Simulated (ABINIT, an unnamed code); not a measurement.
Ca2H6Os (Fm-3m), treated twice.

```xyz
9
Lattice="0.0000 3.6148 3.6148 3.6148 0.0000 3.6148 3.6148 3.6148 0.0000" Properties=species:S:1:pos:R:3 pbc="T T T"
Ca    1.8074    1.8074    1.8074
Ca    5.4222    5.4222    5.4222
H     1.7147    3.6148    3.6148
H     5.5149    3.6148    3.6148
H     3.6148    1.7147    3.6148
H     3.6148    5.5149    3.6148
H     3.6148    3.6148    1.7147
H     3.6148    3.6148    5.5149
Os    0.0000    0.0000    0.0000
```

The cell and positions are those that the Materials Project relaxed with its own functionals (PBE, PBE+U or r2SCAN), kept fixed. Spin-orbit coupling is left out unless a run names it.

The first (ABINIT, G0W0 on PBEsol, norm-conserving files, 2×2×2 mesh, 83 bands, screening to 114.3 eV, Godby-Needs plasmon pole) moved the gap on the mesh from 2.60 eV to 3.83 eV.

**Question.** What gap does the second give (unnamed code, G0W0 on PBEsol, norm-conserving files, 2×2×2 mesh, 83 bands, screening to 114.29 eV, Godby-Needs plasmon pole)?

3.94 eV, that is +0.10 eV from the first. The unnamed code solves the quasiparticle equation, where the first program linearises it; linearised, the unnamed code gives 3.948 eV. The starting gaps are 2.604 eV and 2.618 eV, so the corrections differ by +0.087 eV. No run here separates the causes.

In the G0W0 run levels were corrected at 2 k points alone, so a gap called «on the mesh» is the least over those, and an edge elsewhere would be missed.

The 2×2×2 mesh is coarse for this cell (its supercell is 10 Å along the shortest edge). The RPA ε∞ on it, from the PBEsol start, is 4.72; such meshes misread the long-range screening, most where the gap is narrow.

Measured cost of this study's runs, whether or not they are used above (PBEsol, Ca2H6Os, 9 atoms), all on 1 thread of Arm Neoverse V2, shared host:

| program | run | k-mesh | cutoff | bands | empty bands | screening cutoff | frequencies | wall time |
| --- | --- | --- | --- | --- | --- | --- | --- | --- |
| unnamed code | G0W0 | 2×2×2 | 898 eV | – | 62 | 114.3 eV | plasmon pole | 8.8 s |

Each time is that of one step. Some steps read the files of earlier runs, which need not all be listed here.

[Paths, hosts, dates, memory and timing lines, banners, echoed tables and standing remarks are left out of the program output.]

[Logs are printed without paths, hosts, clocks, repeated set-up lines and the standing remarks that a program may print on its own settings, such as how far it seeks lower states.]

[Runs of the session that timed out or met a known fault of the program may be left out.]

[Hosts, paths, dates, database ids (printed as entryN), source tags and the programs' standing remarks are cut or masked in the printed files.]

[G0W0 gaps are taken among the corrected bands and points alone; a level outside them can change the order at an edge.]

[Where the unnamed code stands beside ABINIT at settings called matched, ABINIT's density can come from a denser mesh and the files from another edition; pairs whose starting gaps differed by over 0.03 eV were left out, so agreement reads better than it is.]
